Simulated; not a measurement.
# Band gap of SnO2 (Pnnm) from density functionals to GW

Wanted: a ladder of band gaps for SnO2 (Pnnm), from density functionals to G0W0.

Main program and level: unnamed code; density functionals, hybrids and G0W0, plane waves, PAW.

## (1) Set-up

It takes space group Pnnm (No. 58, orthorhombic). The conventional cell has a = 4.788 Å, b = 4.867 Å, c = 3.241 Å, α = 90.00°, β = 90.00°, γ = 90.00°. Sn has 6 O at 2.09 to 2.10 Å nearest. Nearest to O lie 3 Sn at 2.09 to 2.10 Å. Farther neighbours and most contacts between anions are not listed.

The cell and positions are those that the Materials Project relaxed with its own functionals (PBE, PBE+U or r2SCAN), kept fixed. This is not the form that SnO2 usually takes at ambient conditions. At the settings of the band run the largest force is still 0.07 eV/Å. The default PAW set here is soft_2. Its files were made with PBE.

## (2) LDA on the 6×6×8 mesh

This step: DFT, LDA, plane waves, PAW.

The input, input.yaml:

```yaml
crystal:
  lattice:
    - [4.788004, 0.0, 0.0]
    - [0.0, 4.866582, 0.0]
    - [0.0, 0.0, 3.240898]
  atoms:
    - { symbol: Sn, position: [0.5, 0.5, 0.5] }
    - { symbol: Sn, position: [0.0, 0.0, 0.0] }
    - { symbol: O, position: [0.291855, 0.321042, 0.0] }
    - { symbol: O, position: [0.791855, 0.178958, 0.5] }
    - { symbol: O, position: [0.208145, 0.821042, 0.5] }
    - { symbol: O, position: [0.708145, 0.678958, 0.0] }
kpoints:
  mp_grid: { grid: [6, 6, 8] }
  band_path:
    path:
      - [0.0, 0.0, 0.0]
      - [0.5, 0.0, 0.0]
      - [0.5, 0.5, 0.0]
      - [0.0, 0.5, 0.0]
      - [0.0, 0.0, 0.5]
      - [0.5, 0.0, 0.5]
      - [0.5, 0.5, 0.5]
      - [0.0, 0.5, 0.5]
      - [0.05, 0.0, 0.0]
    npoints: 1
hamiltonian:
  xc: lda
scf:
  occupations: { method: fixed }
  n_extra_bands: 6
output:
  forces: true
  stress: true
  eigenvalues: true
```

Command:

```sh
dft run input.yaml --threads 3 --pin off --max-ram 64512MiB --backend cuda --events-out ev --progress --plain --runs-dir out --devices 1 --max-vram 24GiB  # rebuilt from the run's record
```

Numbers of over 12 decimals in the logs are rounded to 6 here.

Output:

```text
scf.n_extra_bands = 6 over 26 filled bands (N_el = 52.0): the run solves 32 bands
GPUs: using 1 of 1 available (devices: 1).
Engine: dft, x86_64-unknown-linux-gnu
Pseudopotentials: kind: paw
Pseudopotential: Sn, paw, valence charge 14, recommended cutoff 420 eV (normal), Sn.paw
Pseudopotential: O, paw, valence charge 6, recommended cutoff 420 eV (normal), O.paw
Functional definition: SPW92
  exchange = slater_x
  correlation = pw_c
device memory: the entry about to start is reckoned to put 3.4 GiB on a device that reports 56.0 GiB free (of which the cap on the GPU budget leaves the run 24.0 GiB)
GPU FFT provider: cuFFT
GPU libraries: cuBLAS 13.8.2, cuFFT 12.4.0, cuSOLVER 12.3.4
Crystal: 6 atoms, lattice volume = 75.517 Å³
Basis set: ecut = 420 eV, 1479 PW (Γ)
Bands: 32, of which v1, the nominal top of the filled ones, is band 26 counted from 1 (25 counted from 0)
Symmetry: 8 space group operations
Space group: Pnnm (ITA 58), of the structure as read, at distance tolerance 4.2e-5 Å
k-points: 80 of 288
Non-local potential: Sn, projectors of the file, l = 0: 2, l = 1: 2, l = 2: 2, l = 3: 2
Non-local potential: O, projectors of the file, l = 0: 2, l = 1: 2, l = 2: 1
PAW form: soft (Blöchl's): semilocal exchange-correlation on the pseudo side does not see the compensation charge
PAW frozen core: Sn, regenerated for the run's functional, and the local potential with it (the file was generated under x = pbe(κ = 0.804, μ = 0.219515), c = pbe(β = 0.066725))
PAW frozen core: O, regenerated for the run's functional, and the local potential with it (the file was generated under x = pbe(κ = 0.804, μ = 0.219515), c = pbe(β = 0.066725))
PAW one-centre angular grid: Sn, 590 points (default); XC on 64 Gauss nodes
PAW one-centre angular grid: O, 110 points (default); XC on 64 Gauss nodes
Initial density: superposition of atomic densities (neutral atoms: chi_scale 0, normalization atom), corrected by the library's trained network
Initial wavefunctions: pseudopotential atomic-orbital guess
GPU buffer pool allocated for 31104 grid points (all kernels)
GPU transforms: local potential and band sums: pruned to the plane-wave sphere, on 36×36×24
Functional: x = slater, c = lda
SCF iter   1: F=—  HF=-13980.255967 eV  |F-HF|=—  |Δ(HF+E_count)|=         —  Δρ=1.93e-2  dr2=2.41e-1  ethr=1.77e-3  ⟨swp⟩=4.0  Hψ=9940  notcnv=0  defer=320
preconditioner: auto → Resta (q_TF=auto, 2.564 Å⁻¹)  ε∞=3.7  [insulator: Δε(μ)=0.560 eV  Ē_g=18.874 eV  n_scr=18 (ndim 8)  ℏωp=30.8 eV  f_vac=0.031  ε∞_Penn≈3.7]
SCF iter   2: F=—  HF=-13980.188474 eV  |F-HF|=—  |Δ(HF+E_count)|=   6.75e-2  Δρ=4.97e-3  dr2=7.01e-3  ethr=4.63e-4  ⟨swp⟩=2.1  Hψ=4070  notcnv=0  defer=320
SCF iter   3: F=—  HF=-13980.186193 eV  |F-HF|=—  |Δ(HF+E_count)|=   2.28e-3  Δρ=2.17e-3  dr2=1.92e-3  ethr=1.35e-5  ⟨swp⟩=2.0  Hψ=4574  notcnv=0  defer=320
SCF iter   4: F=—  HF=-13980.185621 eV  |F-HF|=—  |Δ(HF+E_count)|=   5.72e-4  Δρ=3.69e-4  dr2=8.83e-5  ethr=3.69e-6  ⟨swp⟩=3.0  Hψ=4151  notcnv=0  defer=320
SCF iter   5: F=—  HF=-13980.185707 eV  |F-HF|=—  |Δ(HF+E_count)|=   8.56e-5  Δρ=8.31e-5  dr2=4.42e-6  ethr=1.70e-7  ⟨swp⟩=2.4  Hψ=3334  notcnv=0  defer=160
SCF iter   6: F=—  HF=-13980.185708 eV  |F-HF|=—  |Δ(HF+E_count)|=   7.39e-7  Δρ=1.59e-5  dr2=1.42e-7  ethr=8.51e-9  ⟨swp⟩=2.6  Hψ=3603  notcnv=0  defer=160
SCF iter   7: F=-13980.185708 eV  HF=-13980.185708 eV  |F-HF|=1.34e-9  |Δ(HF+E_count)|=   2.25e-8  Δρ=2.18e-6  dr2=4.16e-9  ethr=1.92e-10  ⟨swp⟩=11.3  Hψ=13463  notcnv=0
SCF 1 converged in 7 iterations: F = -13980.185708 eV  dr2 = 4.16e-9
[...]
device memory: the entry about to start is reckoned to put 1.2 GiB on a device that reports 55.9 GiB free (of which the cap on the GPU budget leaves the run 24.0 GiB)
NSCF: frozen V_eff on 9 k-points
SCF converged after 7 iterations
Free energy (F): -13980.185708 eV
Harris-Foulkes:  -13980.185708 eV  (|F-HF|=1.34e-9)
Internal energy: -13980.185708 eV  (E = F + TS)
E sigma→0 (E₀):  -13980.185708 eV
Fermi energy:    8.250439 eV
--- Per-component energies (eV) ---
  E_band       = -171.703212
  E_kinetic    = 1073.297462
  E_local      = -2962.174321  (includes V_loc(G=0)·N_el)
  E_nonlocal   = 149.790978
  E_hartree    = 1510.303254
  E_xc         = -1039.930817
  E_vxc        = -561.722590  (∫ρ·V_xc dr)
  E_paw        = -8600.256751  (= ΣΔE_a)
  E_vpaw       = -891.511485  (= ΣTr[D̂ρ^β])
  E_aug_tail   = 0.010079  (compensation charges beyond the density's cutoff)
  E_ewald      = -4112.463075
  E_core_change = 1.237482  (= ΣΔE_core)
  E_smearing   = -0.000000  (= −TS)
  E_closure    = 0.000000  (closes the sum)
  Σ components = -13980.185708   (vs F -13980.185708, Δ=0.00e0)
--- Forces (eV/Å), atoms counted from 1 ---
  atom   1  Sn     0.00000000     0.00000000     0.00000000
  atom   2  Sn     0.00000000     0.00000000     0.00000000
  atom   3  O      0.16986639     0.00801149     0.00000000
  atom   4  O      0.16986639    -0.00801149     0.00000000
  atom   5  O     -0.16986639     0.00801149     0.00000000
  atom   6  O     -0.16986639    -0.00801149     0.00000000
  max |Σ_I F_I| component: 8.33e-17 eV/Å
--- Stress (GPa, compression-positive) ---
      -10.439964       0.000000       0.000000
        0.000000     -10.698503       0.000000
        0.000000       0.000000     -12.513069
  P = ⅓ Tr σ = -11.2172 GPa (-112.172 kbar)
--- Band table (eV; the first three rows and the last of 80) ---
  k-point 0: bands = [... 22 lower, 7.1022, 7.6260, 7.6325, 8.2504, 8.9332, 13.7701, 14.1156, 14.2681, ... 2 higher]
  k-point 1: bands = [... 22 lower, 6.5687, 7.6401, 7.6644, 8.1936, 9.9056, 14.0535, 14.7409, 14.8889, ... 2 higher]
  k-point 2: bands = [... 22 lower, 5.7851, 7.5231, 7.5945, 7.8690, 11.4600, 14.4483, 16.1238, 16.2336, ... 2 higher]
  k-point 79: bands = [... 22 lower, 7.4118, 7.4118, 7.5967, 7.5967, 12.4863, 12.4863, 16.6856, 16.6856, ... 2 higher]
```

Run time: 5.2 s. Hardware: 1 × NVIDIA H100 80GB HBM3 (shared by 3 runs) with 3 threads of AMD EPYC 7R13 (Zen 3), shared host; peak memory 0.98 GiB; 5.5 s of CPU time.

Numbers from this step:

```
pressure             : -11.22 GPa
gap                  : 0.6736 eV
valence top at       : k = (0.050, 0.000, 0.000)
conduction bottom at : Γ
least direct gap     : 0.6827 eV
```

Over mesh and listed points the gap is 0.674 eV, from k = (0.050, 0.000, 0.000) to k = Γ. The least direct gap found is 0.683 eV, at k = Γ. On the 6×6×8 mesh alone the same run gives 0.683 eV, so that mesh misses an edge of LDA: 0.683 − 0.674 = +0.009 eV. The pressure in this cell is -11 GPa; the cell is kept.

## (3) PBE on the 6×6×8 mesh

Levels along a band path and on the mesh show where this functional puts the band edges.

This step: DFT, PBE, plane waves, PAW.

The input, input.yaml:

```yaml
crystal:
  lattice:
    - [4.788004, 0.0, 0.0]
    - [0.0, 4.866582, 0.0]
    - [0.0, 0.0, 3.240898]
  atoms:
    - { symbol: Sn, position: [0.5, 0.5, 0.5] }
    - { symbol: Sn, position: [0.0, 0.0, 0.0] }
    - { symbol: O, position: [0.291855, 0.321042, 0.0] }
    - { symbol: O, position: [0.791855, 0.178958, 0.5] }
    - { symbol: O, position: [0.208145, 0.821042, 0.5] }
    - { symbol: O, position: [0.708145, 0.678958, 0.0] }
kpoints:
  mp_grid: { grid: [6, 6, 8] }
  band_path:
    path:
      - [[0.0, 0.0, 0.0], [0.5, 0.0, 0.0], [0.5, 0.5, 0.0], [0.0, 0.5, 0.0], [0.0, 0.0, 0.0], [0.0, 0.0, 0.5], [0.5, 0.0, 0.5], [0.5, 0.5, 0.5], [0.0, 0.5, 0.5], [0.0, 0.0, 0.5]]
      - [[0.5, 0.0, 0.0], [0.5, 0.0, 0.5]]
      - [[0.0, 0.5, 0.0], [0.0, 0.5, 0.5]]
      - [[0.5, 0.5, 0.0], [0.5, 0.5, 0.5]]
    npoints: 10
hamiltonian:
  xc: pbe
scf:
  occupations: { method: fermi_dirac, width: 0.02 }
  n_extra_bands: 6
output:
  forces: true
  stress: true
  eigenvalues: true
  write_density: true
  write_potential: true
  elf: true
  volumetric_format: npy
```

Output:

```text
[...]
GPUs: using 1 of 1 available (devices: 1).
[...]
GPU FFT provider: cuFFT
GPU libraries: cuBLAS 13.8.2, cuFFT 12.4.0, cuSOLVER 12.3.4
Crystal: 6 atoms, lattice volume = 75.517 Å³
Basis set: ecut = 420 eV, 1479 PW (Γ), exchange–correlation on 72×72×48 points (8 copies of the dense FFT grid, shifted against one another)
Bands: 32, of which v1, the nominal top of the filled ones, is band 26 counted from 1 (25 counted from 0)
Symmetry: 8 space group operations
[...]
k-points: 80 of 288
[...]
GPU buffer pool allocated for 31104 grid points (all kernels)
[...]
SCF iter   1: F=—  HF=-14317.954227 eV  |F-HF|=—  |Δ(HF+E_count)|=         —  Δρ=1.33e-3  dr2=6.06e-4  ethr=1.77e-3  ⟨swp⟩=6.7  Hψ=11518  notcnv=0
[...]
atom   1  Sn     0.00000000     0.00000000     0.00000000
  atom   2  Sn     0.00000000     0.00000000     0.00000000
  atom   3  O      0.06022411    -0.03873746     0.00000000
  atom   4  O      0.06022411     0.03873746     0.00000000
  atom   5  O     -0.06022411    -0.03873746     0.00000000
  atom   6  O     -0.06022411     0.03873746     0.00000000
  max |Σ_I F_I| component: 0.00e0 eV/Å
--- Stress (GPa, compression-positive) ---
       -0.341206       0.000000       0.000000
        0.000000      -0.534849       0.000000
        0.000000       0.000000      -0.766189
  P = ⅓ Tr σ = -0.5474 GPa (-5.474 kbar)
--- Band table (eV; the first three rows and the last of 80) ---
  k-point 0: bands = [... 22 lower, 7.5086, 8.0185, 8.0250, 8.6333, 9.4400, 14.3870, 14.7331, 14.8896, ... 2 higher]
  k-point 1: bands = [... 22 lower, 6.9894, 8.0312, 8.0558, 8.5690, 10.4097, 14.6642, 15.3536, 15.5054, ... 2 higher]
  k-point 2: bands = [... 22 lower, 6.2253, 7.9135, 7.9852, 8.2537, 11.9766, 15.0504, 16.7383, 16.8515, ... 2 higher]
  k-point 79: bands = [... 22 lower, 7.8079, 7.8079, 7.9776, 7.9776, 13.0738, 13.0738, 17.3416, 17.3416, ... 2 higher]
[key lines of the parts left out:]
SCF converged after 6 iterations
Free energy (F): -14317.955801 eV
Fermi energy:    9.041129 eV
```

Elapsed: 10 s, on 1 × NVIDIA H100 80GB HBM3 (shared by 3 runs) with 3 threads; peak memory 1 GiB.

Numbers from this step:

```
pressure             : -0.5474 GPa
filled bands         : 26
gap                  : 0.8013 eV
valence top at       : k = (0.050, 0.000, 0.000)
conduction bottom at : Γ
least direct gap     : 0.8067 eV
```

Over mesh and path the gap is 0.801 eV, from k = (0.050, 0.000, 0.000) to k = Γ. The least direct gap found is 0.807 eV, at k = Γ. On the 6×6×8 mesh alone the same run gives 0.807 eV, so that mesh misses an edge of PBE: 0.807 − 0.801 = +0.006 eV. PBE against LDA: 0.801 − 0.674 = +0.127 eV, with the same mesh, files and cutoff, and both edges at the same k points.

## (4) PBE+SOC on the 6×6×8 mesh

This run has two-component orbitals with spin-orbit coupling.

This step: DFT, PBE with spin-orbit coupling, plane waves, PAW.

input.yaml, the sections that differ from step 3:

```yaml
kpoints:
  mp_grid: { grid: [6, 6, 8] }
  band_path:
    path:
      - [0.0, 0.0, 0.0]
      - [0.5, 0.0, 0.0]
      - [0.5, 0.5, 0.0]
      - [0.0, 0.5, 0.0]
      - [0.0, 0.0, 0.5]
      - [0.5, 0.0, 0.5]
      - [0.5, 0.5, 0.5]
      - [0.0, 0.5, 0.5]
      - [0.05, 0.0, 0.0]
    npoints: 1
scf:
  occupations: { method: fermi_dirac, width: 0.02 }
  n_extra_bands: 12
magnetization:
  noncollinear: true
  spin_orbit: true
output:
  forces: true
  stress: true
  eigenvalues: true
# crystal, hamiltonian: as in step 3
```

Output:

```text
[...]
GPUs: using 1 of 1 available (devices: 1).
[...]
non-collinear run that drives no moment, with spin-orbit: no starting moment large enough to seed its density (crystal.atoms[].spin), no starting occupations that ask for one, no magnetisation constraint and no magnetic field, so the semilocal B_xc is pinned to zero
[...]
k-point 1: bands = [... 48 lower, 8.0561, 8.0561, 8.5660, 8.5660, 10.4107, 10.4107, 14.6669, 14.6669, ... 8 higher]
  k-point 2: bands = [... 48 lower, 7.9827, 7.9827, 8.2507, 8.2507, 11.9769, 11.9769, 15.0520, 15.0520, ... 8 higher]
  k-point 79: bands = [... 48 lower, 7.9749, 7.9749, 7.9749, 7.9749, 13.0712, 13.0712, 13.0712, 13.0712, ... 8 higher]
[key lines of the parts left out:]
SCF converged after 8 iterations
Magnetization: |M| = 0.0000 μB,  M = (+0.0000, +0.0000, +0.0000) μB
Free energy (F): -14322.216308 eV
Fermi energy:    9.040954 eV
P = ⅓ Tr σ = -0.5884 GPa (-5.884 kbar)
```

The job ended after 9.3 s (1 × NVIDIA H100 80GB HBM3 (shared by 3 runs) with 3 threads; peak memory 0.99 GiB).

This step gave:

```
pressure             : -0.5884 GPa
gap                  : 0.8065 eV
valence top at       : k = (0.050, 0.000, 0.000)
conduction bottom at : Γ
least direct gap     : 0.8117 eV
```

Over mesh and listed points the gap is 0.807 eV, from k = (0.050, 0.000, 0.000) to k = Γ. The least direct gap found is 0.812 eV, at k = Γ. On the 6×6×8 mesh alone the same run gives 0.812 eV, so that mesh misses an edge of PBE+SOC: 0.812 − 0.807 = +0.005 eV. PBE+SOC against PBE: 0.807 − 0.801 = +0.006 eV, with the same mesh, set of files (read in its fully relativistic form for the spin-orbit run) and cutoff, and both edges at the same k points. The spin-orbit run sees mesh and listed points alone, so its gap is an upper bound: the coupling can move an edge off these points, and the change over the zone, its sign included where it is small, is not known.

## (5) r2SCAN on the 6×6×8 mesh

r2SCAN is a meta-GGA: it depends on the kinetic-energy density as well as on the density and its gradient.

This step: DFT, r2SCAN, plane waves, PAW.

Changes to input.yaml since step 4:

```diff
@@ -27,9 +27,6 @@
 hamiltonian:
-  xc: pbe
+  xc: r2scan
 scf:
-  occupations: { method: fermi_dirac, width: 0.02 }
-  n_extra_bands: 12
-magnetization:
-  noncollinear: true
-  spin_orbit: true
+  occupations: { method: fixed }
+  n_extra_bands: 6
 output:
```

Output:

```text
[...]
GPUs: using 1 of 1 available (devices: 1).
[...]
GPU FFT provider: cuFFT
GPU libraries: cuBLAS 13.8.2, cuFFT 12.4.0, cuSOLVER 12.3.4
Crystal: 6 atoms, lattice volume = 75.517 Å³
Basis set: ecut = 500 eV, 1931 PW (Γ), exchange–correlation on 144×144×96 points (64 copies of the dense FFT grid, shifted against one another)
[...]
k-point 0: bands = [... 22 lower, 7.1072, 7.5804, 7.5891, 8.2173, 9.6162, 14.6662, 15.0488, 15.2078, ... 2 higher]
  k-point 1: bands = [... 22 lower, 6.5857, 7.5949, 7.6220, 8.1277, 10.5661, 14.9667, 15.6846, 15.8394, ... 2 higher]
  k-point 2: bands = [... 22 lower, 5.7991, 7.4701, 7.5466, 7.8024, 12.1808, 15.4010, 17.1229, 17.2395, ... 2 higher]
  k-point 79: bands = [... 22 lower, 7.3633, 7.3633, 7.5122, 7.5122, 13.3871, 13.3871, 17.6815, 17.6815, ... 2 higher]
[key lines of the parts left out:]
SCF converged after 7 iterations
Free energy (F): -14352.329593 eV
Fermi energy:    8.217308 eV
P = ⅓ Tr σ = -8.1932 GPa (-81.932 kbar)
```

Wall time 5.3 s (1 × NVIDIA H100 80GB HBM3 (shared by 3 runs) with 3 threads); peak memory 1 GiB; 6.2 s of CPU time.

Numbers from this step:

| Quantity | Value |
| --- | --- |
| pressure | -8.193 GPa |
| gap | 1.399 eV |
| valence top at | Γ |
| conduction bottom at | Γ |
| least direct gap | 1.399 eV |

Over mesh and listed points the gap is 1.399 eV, direct, at k = Γ. The pressure in this cell is -8 GPa; the cell is kept. r2SCAN against PBE: 1.399 − 0.801 = +0.598 eV. The runs also differ in plane-wave cutoff (420 eV and 500 eV), and the valence top lies at another k point, so how much of this comes from the functional alone is not known.

## (6) HSE06 on the 4×4×4 mesh

HSE06 mixes in a quarter of exact exchange at short range.

This step: DFT, HSE06, plane waves, PAW.

Changes to input.yaml since step 5:

```diff
@@ -13,3 +13,3 @@
 kpoints:
-  mp_grid: { grid: [6, 6, 8] }
+  mp_grid: { grid: [4, 4, 4] }
   band_path:
@@ -27,3 +27,3 @@
 hamiltonian:
-  xc: r2scan
+  xc: hse06
 scf:
@@ -35 +35,5 @@
   eigenvalues: true
+  write_density: true
+  write_potential: true
+  elf: true
+  volumetric_format: npy
```

Output:

```text
[...]
--- Band table (eV; the first three rows and the last of 27) ---
  k-point 0: bands = [... 22 lower, 6.4020, 6.7547, 6.7718, 7.3380, 9.7648, 15.0713, 15.2455, 15.4178, ... 2 higher]
  k-point 1: bands = [... 22 lower, 5.0349, 6.6176, 6.7106, 6.8944, 12.4377, 15.8869, 17.4111, 17.5425, ... 2 higher]
  k-point 2: bands = [... 22 lower, 5.7776, 5.7776, 6.1891, 6.1891, 15.0448, 15.0448, 18.7980, 18.7980, ... 2 higher]
  k-point 26: bands = [... 22 lower, 6.4863, 6.4863, 6.5841, 6.5841, 13.6634, 13.6634, 17.9517, 17.9517, ... 2 higher]
[key lines of the parts left out:]
Free energy (F): -14325.403753 eV
Fermi energy:    7.338012 eV
P = ⅓ Tr σ = -9.6187 GPa (-96.187 kbar)
```

The job ended after 36 s (1 × NVIDIA H100 80GB HBM3 (shared by 3 runs) with 3 threads; peak memory 2.2 GiB).

Numbers from this step:

* gap: 2.427 eV
* valence top at: Γ
* conduction bottom at: Γ
* least direct gap: 2.427 eV
* exact-exchange fraction: 0.25

Over mesh and listed points the gap is 2.427 eV, direct, at k = Γ. HSE06 against PBE: 2.427 − 0.801 = +1.626 eV. The runs also differ in mesh (6×6×8 and 4×4×4), and the valence top lies at another k point, so how much of this comes from the functional alone is not known. The program's warnings for this run: stress exchange threshold loose; stress scf threshold loose.

[end of part 1 of 2]

[Paths, hosts, dates, memory and timing lines, banners, echoed tables and standing remarks are left out of the program output.]

[Logs are printed without paths, hosts, clocks, repeated set-up lines and the standing remarks that a program may print on its own settings, such as how far it seeks lower states.]

[Runs of the session that timed out or met a known fault of the program may be left out.]

[Cells called generated may have been cut or substituted from an entry of the Crystallography Open Database or the Materials Project.]

[Hosts, paths, dates, database ids (printed as entryN), source tags and the programs' standing remarks are cut or masked in the printed files.]

[Where an RPA ε∞ is given, it is that of the G0W0 mesh and is not shown converged in it. Names of k-points follow the symmetry that the program found, which can be lower than the space group named. Band edges on a path are those of the sampled points; other points can move an edge, and change direct to indirect where valleys lie close.]

[Hybrid gaps are those of their k-mesh and are not shown converged in it.]
